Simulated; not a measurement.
## Do the potentials matter for GW? CdTe (F-43m) at Γ

How far do the atomic datasets move the G0W0 levels of CdTe (F-43m)?

Method: G0W0 on PBE, plane waves, several kinds of atomic data.

## 1. The structure

Symmetry: F-43m, No. 216, cubic system. Conventional cell: a = 6.480 Å, b = 6.480 Å, c = 6.480 Å, α = 90.00°, β = 90.00°, γ = 90.00°. Nearest to Cd lie 4 Te at 2.81 Å. Nearest to Te lie 4 Cd at 2.81 Å. Farther neighbours and most contacts between anions are not listed.

The cell and positions come from the Crystallography Open Database and are kept as given unless a step says otherwise. Spin-orbit coupling is left out unless a step names it.

## 2. PAW set soft_1 data

Now the one-shot GW correction: screening in the RPA, then the self-energy of the levels asked for. This step takes PAW set soft_1 files.

This step: G0W0 on PBE, plane waves, PAW; PAW set soft_1.

input.yaml reads:

```yaml
crystal:
  lattice:
    - [0.0, 3.24, 3.24]
    - [3.24, 0.0, 3.24]
    - [3.24, 3.24, 0.0]
  atoms:
    - { symbol: Cd, position: [0.0, 0.0, 0.0] }
    - { symbol: Te, position: [0.25, 0.25, 0.25] }
kpoints:
  mp_grid: { grid: [4, 4, 4] }
hamiltonian:
  xc: pbe
  pseudopotentials: { kind: paw, paw: { folder: soft_1 } }
scf:
  occupations: { method: fixed }
gw:
  n_empty_bands: 283
  ecut_chi: 150.0
  qp_bands: [v6, c3]
  qp_kpoints: [[0, 0, 0]]
  screening: { model: contour_deformation }
```

Run with:

```sh
dft run input.yaml --threads 3 --pin off --max-ram 92160MiB --backend cuda --events-out ev --progress --plain --runs-dir out --devices 1 --max-vram 13GiB
```

Numbers of over 12 decimals in the logs are rounded to 6 here.

Log:

```text
GPUs: using 1 of 1 available (devices: 1).
Engine: dft, x86_64-unknown-linux-gnu
Pseudopotentials: kind: paw
Pseudopotential: Cd, paw, valence charge 20, recommended cutoff 420 eV (normal), soft_1/Cd.paw
Pseudopotential: Te, paw, valence charge 16, recommended cutoff 420 eV (normal), soft_1/Te.paw
Functional definition: PBE
  parameter kappa = 0.804
  parameter beta = 0.066725
  exchange = pbe_x(kappa = kappa, mu = beta*pi^2/3)
  correlation = pbe_c(beta = beta)
device memory: the entry about to start is reckoned to put 1.1 GiB on a device that reports 57.6 GiB free (of which the cap on the GPU budget leaves the run 13.0 GiB)
GPU FFT provider: cuFFT
GPU libraries: cuBLAS 13.8.2, cuFFT 12.4.0, cuSOLVER 12.3.4
Crystal: 2 atoms, lattice volume = 68.024 Å³
Basis set: ecut = 420 eV, 1363 PW (Γ)
Bands: 22, of which v1, the nominal top of the filled ones, is band 18 counted from 1 (17 counted from 0)
Symmetry: 24 space group operations
Space group: F-43m (ITA 216), of the structure as read, at distance tolerance 4.1e-5 Å
k-points: 8 of 64 (time reversal used)
Non-local potential: Cd, projectors of the file, l = 0: 3, l = 1: 2, l = 2: 2, l = 3: 1
Non-local potential: Te, projectors of the file, l = 0: 2, l = 1: 2, l = 2: 2, l = 3: 1
PAW form: soft (Blöchl's): semilocal exchange-correlation on the pseudo side does not see the compensation charge
PAW one-centre angular grid: Cd, 590 points (default); XC on 64 Gauss nodes
PAW one-centre angular grid: Te, 590 points (default); XC on 64 Gauss nodes
Initial density: superposition of atomic densities (chi_scale 0.1, normalization cell, long waves kept (reshape's long-wave potential 0.00 eV rms))
Initial wavefunctions: pseudopotential atomic-orbital guess
GPU buffer pool allocated for 32768 grid points (all kernels)
GPU transforms: local potential and band sums: pruned to the plane-wave sphere, on 30×32×32
Functional: x = pbe(κ = 0.804, μ = 0.219515), c = pbe(β = 0.066725)
SCF iter   1: F=—  HF=-15235.429300 eV  |F-HF|=—  |Δ(HF+E_count)|=         —  Δρ=2.14e-2  dr2=2.13e-1  ethr=3.10e-3  ⟨swp⟩=4.6  Hψ=693  notcnv=0  defer=13
preconditioner: auto → none  [insulator: Δε(μ)=0.675 eV  Ē_g=11.547 eV  n_scr=14 (ndim 8)  ℏωp=19.1 eV  f_vac=0.156  ε∞_Penn≈3.7]
SCF iter   2: F=—  HF=-15235.406208 eV  |F-HF|=—  |Δ(HF+E_count)|=   2.31e-2  Δρ=9.02e-3  dr2=4.50e-2  ethr=5.93e-4  ⟨swp⟩=3.6  Hψ=410  notcnv=0  defer=11
SCF iter   3: F=—  HF=-15235.409749 eV  |F-HF|=—  |Δ(HF+E_count)|=   3.54e-3  Δρ=4.38e-3  dr2=8.37e-3  ethr=1.25e-4  ⟨swp⟩=2.9  Hψ=268  notcnv=0  defer=13
SCF iter   4: F=—  HF=-15235.410429 eV  |F-HF|=—  |Δ(HF+E_count)|=   6.80e-4  Δρ=5.89e-4  dr2=8.66e-5  ethr=2.32e-5  ⟨swp⟩=2.5  Hψ=328  notcnv=0  defer=12
SCF iter   5: F=—  HF=-15235.410495 eV  |F-HF|=—  |Δ(HF+E_count)|=   6.60e-5  Δρ=9.67e-5  dr2=3.32e-6  ethr=2.41e-7  ⟨swp⟩=2.8  Hψ=328  notcnv=0  defer=12
SCF iter   6: F=—  HF=-15235.410497 eV  |F-HF|=—  |Δ(HF+E_count)|=   2.31e-6  Δρ=2.63e-5  dr2=5.44e-7  ethr=9.23e-9  ⟨swp⟩=2.0  Hψ=288  notcnv=0  defer=12
SCF iter   7: F=-15235.410497 eV  HF=-15235.410497 eV  |F-HF|=1.50e-8  |Δ(HF+E_count)|=   1.78e-7  Δρ=3.60e-6  dr2=1.03e-8  ethr=2.78e-10  ⟨swp⟩=7.9  Hψ=795  notcnv=0
SCF 1 converged in 7 iterations: F = -15235.410497 eV  dr2 = 1.03e-8
[...]
device memory: the entry about to start is reckoned to put 1.6 GiB on a device that reports 58.6 GiB free (of which the cap on the GPU budget leaves the run 13.0 GiB)
NSCF: frozen V_eff on 8 k-points
[...]
device memory: the entry about to start is reckoned to put 4.8 GiB on a device that reports 58.4 GiB free (of which the cap on the GPU budget leaves the run 13.0 GiB)
NSCF: frozen V_eff on 8 k-points
G₀W₀ screening: q 1/8
[... further progress lines ...]
device memory: the entry about to start is reckoned to put 0.4 GiB on a device that reports 42.9 GiB free (of which the cap on the GPU budget leaves the run 13.0 GiB)
NSCF: frozen V_eff on 1 k-points
SCF converged after 7 iterations
Free energy (F): -15235.410497 eV
Harris-Foulkes:  -15235.410497 eV  (|F-HF|=1.50e-8)
Internal energy: -15235.410497 eV  (E = F + TS)
E sigma→0 (E₀):  -15235.410497 eV
Fermi energy:    7.483641 eV
--- Per-component energies (eV) ---
  E_band       = -789.246988
  E_kinetic    = 613.339384
  E_local      = -5809.596918  (includes V_loc(G=0)·N_el)
  E_nonlocal   = 186.737276
  E_hartree    = 2737.292735
  E_xc         = -278.864804
  E_vxc        = -297.875958  (∫ρ·V_xc dr)
  E_paw        = -8772.294278  (= ΣΔE_a)
  E_vpaw       = -956.431572  (= ΣTr[D̂ρ^β])
  E_aug_tail   = 0.000394  (compensation charges beyond the density's cutoff)
  E_ewald      = -3912.024287
  E_smearing   = -0.000000  (= −TS)
  E_closure    = 0.000000  (closes the sum)
  Σ components = -15235.410497   (vs F -15235.410497, Δ=0.00e0)
--- Band table (eV; the first three rows and the last of 8) ---
  k-point 0: bands = [... 14 lower, -0.5667, 7.4836, 7.4836, 7.4836, 8.2436, 12.0835, 12.0835, 12.0835]
  k-point 1: bands = [... 14 lower, -0.5670, 4.7536, 7.0541, 7.0541, 9.4647, 12.6353, 12.6353, 12.8449]
  k-point 2: bands = [... 14 lower, -0.2096, 3.0530, 6.7070, 6.7070, 9.2939, 12.6758, 12.6758, 14.5445]
  k-point 7: bands = [... 14 lower, 0.0130, 3.2904, 5.1585, 5.2837, 11.7323, 12.1630, 13.0387, 13.7932]
--- G₀W₀: contour deformation, 8 samples at zero and on the imaginary axis and 3 off it, 64 q-points, 283 empty bands' worth ---
  eigenvalues of the whole cell's RPA ε∞ on this k-mesh (on a slab, of 1 + 4πα/V) = 26.2045, 26.2045, 26.2045; static W/v taken at q = 0 is 0.038161
  bands read: the sum over 301 bands ends inside a degenerate multiplet in 2 slots, whose members it reads at an even weight; the widest, k=2: bands 301 to 302 (counted from 1) at 1/2 each
  `?` marks the rows in doubt; gw_qp.tsv's column doubts and the gw_qp event give each row's grounds
    ik  band        ε_KS         Σx   Σc(E_QP)       V_xc       Z   E_QP_lin       E_QP  E_QP is
     0    13     -0.8255   -37.2465     6.7221   -29.5122  0.6799    -1.9260    -1.8377  root ?
     0    14     -0.5667   -38.2567     6.6863   -30.5311  0.6834    -1.6966    -1.6059  root ?
     0    15     -0.5667   -38.2567     6.6863   -30.5311  0.6834    -1.6966    -1.6059  root ?
     0    16      7.4836   -17.9267     1.4626   -15.8956  0.7364     6.8880     6.9152  root
     0    17      7.4836   -17.9267     1.4626   -15.8956  0.7364     6.8880     6.9152  root
     0    18      7.4836   -17.9267     1.4626   -15.8956  0.7364     6.8880     6.9152  root
     0    19      8.2436    -9.3527    -3.9365   -13.3171  0.7583     8.2716     8.2715  root
     0    20     12.0835    -6.6240    -4.2069   -10.8587  0.7405    12.1113    12.1112  root
     0    21     12.0835    -6.6240    -4.2069   -10.8587  0.7405    12.1113    12.1112  root
```

The job ended after 12 s (1 × NVIDIA H100 80GB HBM3 (shared by 6 runs) with 3 threads of AMD EPYC 7R13 (Zen 3), shared host; peak memory 1.2 GiB).

This step gave:

- bands summed: 301
- RPA ε∞ on this mesh (eigenvalues): 26.20, 26.20, 26.20
- plane waves in the screening matrix: 283
- q-points in the mesh: 64
- least direct G0W0 gap on the computed points: 1.356 eV

## 3. Hard PAW data

This step: G0W0 on PBE, plane waves, PAW.

input.yaml, as its differences from that of step 2:

```diff
@@ -12,3 +12,3 @@
   xc: pbe
-  pseudopotentials: { kind: paw, paw: { folder: soft_1 } }
+  pseudopotentials: { kind: paw, source: dft }
 scf:
```

Log:

```text
GPUs: using 1 of 1 available (devices: 1).
[...]
GPU FFT provider: cuFFT
GPU libraries: cuBLAS 13.8.2, cuFFT 12.4.0, cuSOLVER 12.3.4
Crystal: 2 atoms, lattice volume = 68.024 Å³
Basis set: ecut = 640 eV, 2445 PW (Γ)
Bands: 22, of which v1, the nominal top of the filled ones, is band 18 counted from 1 (17 counted from 0)
[... 1 set-up line left out ...]
[...]
k-points: 8 of 64 (time reversal used)
[...]
GPU buffer pool allocated for 64000 grid points (all kernels)
[...]
SCF iter   1: F=—  HF=-15239.182913 eV  |F-HF|=—  |Δ(HF+E_count)|=         —  Δρ=2.42e-2  dr2=2.73e-1  ethr=3.10e-3  ⟨swp⟩=5.0  Hψ=663  notcnv=0  defer=11
[...]
SCF iter   7: F=-15239.121135 eV  HF=-15239.121135 eV  |F-HF|=2.68e-9  |Δ(HF+E_count)|=   2.76e-8  Δρ=5.89e-6  dr2=1.31e-8  ethr=2.78e-10  ⟨swp⟩=7.2  Hψ=779  notcnv=0
SCF 1 converged in 7 iterations: F = -15239.121135 eV  dr2 = 1.31e-8
[...]
NSCF: frozen V_eff on 8 k-points
[...]
G₀W₀ screening: q 1/8
[... further progress lines ...]
[...]
SCF converged after 7 iterations
Free energy (F): -15239.121135 eV
[...]
Internal energy: -15239.121135 eV  (E = F + TS)
E sigma→0 (E₀):  -15239.121135 eV
Fermi energy:    7.797438 eV
[...]
--- Band table (eV; the first three rows and the last of 8) ---
  k-point 0: bands = [... 14 lower, -0.2556, 7.7974, 7.7974, 7.7974, 8.5575, 12.3987, 12.3987, 12.3987]
  k-point 1: bands = [... 14 lower, -0.2560, 5.0673, 7.3680, 7.3680, 9.7788, 12.9502, 12.9502, 13.1583]
  k-point 2: bands = [... 14 lower, 0.1015, 3.3668, 7.0210, 7.0210, 9.6080, 12.9905, 12.9905, 14.8568]
  k-point 7: bands = [... 14 lower, 0.3242, 3.6041, 5.4725, 5.5978, 12.0464, 12.4764, 13.3528, 14.1070]
[...]
0    13     -0.5143   -37.2414     6.6227   -29.5060  0.6792    -1.7196    -1.6270  root ?
     0    14     -0.2556   -38.2476     6.5743   -30.5206  0.6827    -1.4960    -1.4083  root ?
     0    15     -0.2556   -38.2476     6.5743   -30.5206  0.6827    -1.4960    -1.4083  root ?
     0    16      7.7974   -17.9104     1.4317   -15.8773  0.7364     7.1634     7.1960  root
     0    17      7.7974   -17.9104     1.4317   -15.8773  0.7364     7.1634     7.1960  root
     0    18      7.7974   -17.9104     1.4317   -15.8773  0.7364     7.1634     7.1960  root
     0    19      8.5575    -9.3504    -3.9549   -13.3134  0.7582     8.5656     8.5656  root
     0    20     12.3987    -6.6324    -4.2240   -10.8702  0.7404    12.4127    12.4126  root
     0    21     12.3987    -6.6324    -4.2240   -10.8702  0.7404    12.4127    12.4126  root
```

It took 15 s on 1 × NVIDIA H100 80GB HBM3 (shared by 6 runs) with 3 threads; peak memory 1.2 GiB.

Numbers from this step:

| Item | Value |
| --- | --- |
| bands summed | 301 |
| RPA ε∞ on this mesh (eigenvalues) | 26.21, 26.21, 26.21 |
| plane waves in the screening matrix | 283 |
| q-points in the mesh | 64 |
| least direct G0W0 gap on the computed points | 1.370 eV |

## 4. Norm-conserving data

This step: G0W0 on PBE, plane waves, norm-conserving pseudopotentials.

input.yaml, as its differences from that of step 3:

```diff
@@ -12,3 +12,3 @@
   xc: pbe
-  pseudopotentials: { kind: paw, source: dft }
+  pseudopotentials: { kind: nc }
 scf:
```

Log:

```text
GPUs: using 1 of 1 available (devices: 1).
[...]
GPU FFT provider: cuFFT
GPU libraries: cuBLAS 13.8.2, cuFFT 12.4.0, cuSOLVER 12.3.4
Crystal: 2 atoms, lattice volume = 68.024 Å³
Basis set: ecut = 1120 eV, 5817 PW (Γ)
Bands: 22, of which v1, the nominal top of the filled ones, is band 18 counted from 1 (17 counted from 0)
[... 1 set-up line left out ...]
[...]
k-points: 8 of 64 (time reversal used)
[...]
0    16      7.6799   -17.9026     1.4667   -15.8738  0.7365     7.0916     7.1179  root
     0    17      7.6799   -17.9026     1.4667   -15.8738  0.7365     7.0916     7.1179  root
     0    18      7.6799   -17.9026     1.4667   -15.8738  0.7365     7.0916     7.1179  root
     0    19      8.4381    -9.3422    -3.9518   -13.3142  0.7583     8.4583     8.4583  root
     0    20     12.2855    -6.6008    -4.2303   -10.8534  0.7403    12.3078    12.3078  root
     0    21     12.2855    -6.6008    -4.2303   -10.8534  0.7403    12.3078    12.3078  root
[key lines of the parts left out:]
SCF converged after 7 iterations
Free energy (F): -7619.398795 eV
Fermi energy:    7.679920 eV
```

The job ended after 14 s (1 × NVIDIA H100 80GB HBM3 (shared by 6 runs) with 3 threads; peak memory 1.4 GiB).

Numbers from this step:

| Quantity | Value |
| --- | --- |
| bands summed | 301 |
| RPA ε∞ on this mesh (eigenvalues) | 26.31, 26.31, 26.31 |
| plane waves in the screening matrix | 283 |
| least direct G0W0 gap on the computed points | 1.340 eV |

## 5. All-electron data

This step: G0W0 on PBE, plane waves, all-electron datasets made for the crystal.

input.yaml, as its differences from that of step 4:

```diff
@@ -12,3 +12,3 @@
   xc: pbe
-  pseudopotentials: { kind: nc }
+  pseudopotentials: { kind: all_electron }
 scf:
```

Log:

```text
GPUs: using 1 of 1 available (devices: 1).
[...]
GPU FFT provider: cuFFT
GPU libraries: cuBLAS 13.8.2, cuFFT 12.4.0, cuSOLVER 12.3.4
Crystal: 2 atoms, lattice volume = 68.024 Å³
Basis set: ecut = 2805 eV, 22995 PW (Γ), exchange–correlation on 160×160×160 points (8 copies of the dense FFT grid, shifted against one another)
Bands: 60, of which v1, the nominal top of the filled ones, is band 50 counted from 1 (49 counted from 0)
[...]
0    48     12.1128   -17.9024     1.4408   -15.8806  0.7365    11.4996    11.5319  root
     0    49     12.1128   -17.9024     1.4408   -15.8806  0.7365    11.4996    11.5319  root
     0    50     12.1128   -17.9024     1.4408   -15.8806  0.7365    11.4996    11.5319  root
     0    51     12.8747    -9.3504    -3.9532   -13.3204  0.7583    12.8914    12.8914  root
     0    52     16.7144    -6.6307    -4.2192   -10.8746  0.7407    16.7391    16.7390  root
     0    53     16.7144    -6.6307    -4.2192   -10.8746  0.7407    16.7391    16.7390  root
[key lines of the parts left out:]
SCF converged after 8 iterations
Free energy (F): -337120.638961 eV
Fermi energy:    12.112818 eV
```

Wall time 37 s (1 × NVIDIA H100 80GB HBM3 (shared by 6 runs) with 3 threads); peak memory 3.2 GiB; 56 s of CPU time.

This step gave:

```yaml
bands_summed: 333
rpa_eps_infinity_on_this_mesh_eigenvalues: 26.08, 26.08, 26.08
plane_waves_in_the_screening_matrix: 283
least_direct_g0w0_gap_on_the_computed_points: 1.360 eV
```

## 6. The levels at Γ

PBE levels at Γ, in eV from the top filled level at Γ, which need not be the valence top:

| band | PAW set soft_1 | hard PAW | norm-conserving | all-electron |
| --- | --- | --- | --- | --- |
| v6 | -8.309 | -8.312 | -8.309 | -8.311 |
| v5 | -8.050 | -8.053 | -8.051 | -8.053 |
| v4 | -8.050 | -8.053 | -8.051 | -8.053 |
| v3 | 0.000 | 0.000 | 0.000 | 0.000 |
| v2 | 0.000 | 0.000 | 0.000 | 0.000 |
| v1 | 0.000 | 0.000 | 0.000 | 0.000 |
| c1 | 0.760 | 0.760 | 0.758 | 0.762 |
| c2 | 4.600 | 4.601 | 4.606 | 4.602 |
| c3 | 4.600 | 4.601 | 4.606 | 4.602 |

G0W0 levels at Γ, in eV from the top filled level at Γ, which need not be the valence top:

| band | PAW set soft_1 | hard PAW | norm-conserving | all-electron |
| --- | --- | --- | --- | --- |
| v6 | -8.753 | -8.823 | -8.861 | -8.918 |
| v5 | -8.521 | -8.604 | -8.645 | -8.690 |
| v4 | -8.521 | -8.604 | -8.645 | -8.690 |
| v3 | 0.000 | 0.000 | 0.000 | 0.000 |
| v2 | 0.000 | 0.000 | 0.000 | 0.000 |
| v1 | 0.000 | 0.000 | 0.000 | 0.000 |
| c1 | 1.356 | 1.370 | 1.340 | 1.360 |
| c2 | 5.196 | 5.217 | 5.190 | 5.207 |
| c3 | 5.196 | 5.217 | 5.190 | 5.207 |

Times are wall times on 1 × NVIDIA H100 80GB HBM3 (shared by 6 runs) with 3 threads of AMD EPYC 7R13 (Zen 3), shared host, good to a factor of about two.

| data | cutoff (eV) | plane waves | electrons | time | host memory (GiB) |
| --- | --- | --- | --- | --- | --- |
| PAW set soft_1 | 420 | 1363 | 36.0 | 12 s | 1.2 |
| hard PAW | 640 | 2445 | 36.0 | 15 s | 1.2 |
| norm-conserving | 1120 | 5817 | 36.0 | 14 s | 1.4 |
| all-electron | 2805 | 22995 | 100.0 | 37 s | 3.2 |

## 7. What came out

| Property | Result |
| --- | --- |
| PAW set soft_1 | direct gap at Γ 1.36 eV (start 0.76 eV) |
| hard PAW | direct gap at Γ 1.37 eV (start 0.76 eV) |
| norm-conserving | direct gap at Γ 1.34 eV (start 0.76 eV) |
| all-electron | direct gap at Γ 1.36 eV (start 0.76 eV) |
| settings | 4×4×4 mesh, 283 empty bands, screening to 150 eV |

What this shows: Against the all-electron run, the direct G0W0 gap at Γ differs by −0.003 eV (PAW set soft_1), +0.01 eV (hard PAW) and −0.02 eV (norm-conserving), and the starting gap by −0.002, −0.002 and −0.004 eV. The largest difference in any level is +0.17 eV, for v5 on PAW set soft_1 data. All runs share mesh, empty bands and screening cutoff, which are modest; harder data converge more slowly in bands, so part of the differences is basis error. The RPA ε∞ on this mesh reaches over 25; with a narrow direct gap a coarse mesh can overstate it, and the correction is then too small. The many-body steps are scalar-relativistic: spin-orbit coupling is not in them.

[Paths, hosts, dates, memory and timing lines, banners, echoed tables and standing remarks are left out of the program output.]

[Logs are printed without paths, hosts, clocks, repeated set-up lines and the standing remarks that a program may print on its own settings, such as how far it seeks lower states.]

[Runs of the session that timed out or met a known fault of the program may be left out.]

[Cells called generated may have been cut or substituted from an entry of the Crystallography Open Database or the Materials Project.]

[Hosts, paths, dates, database ids (printed as entryN), source tags and the programs' standing remarks are cut or masked in the printed files.]
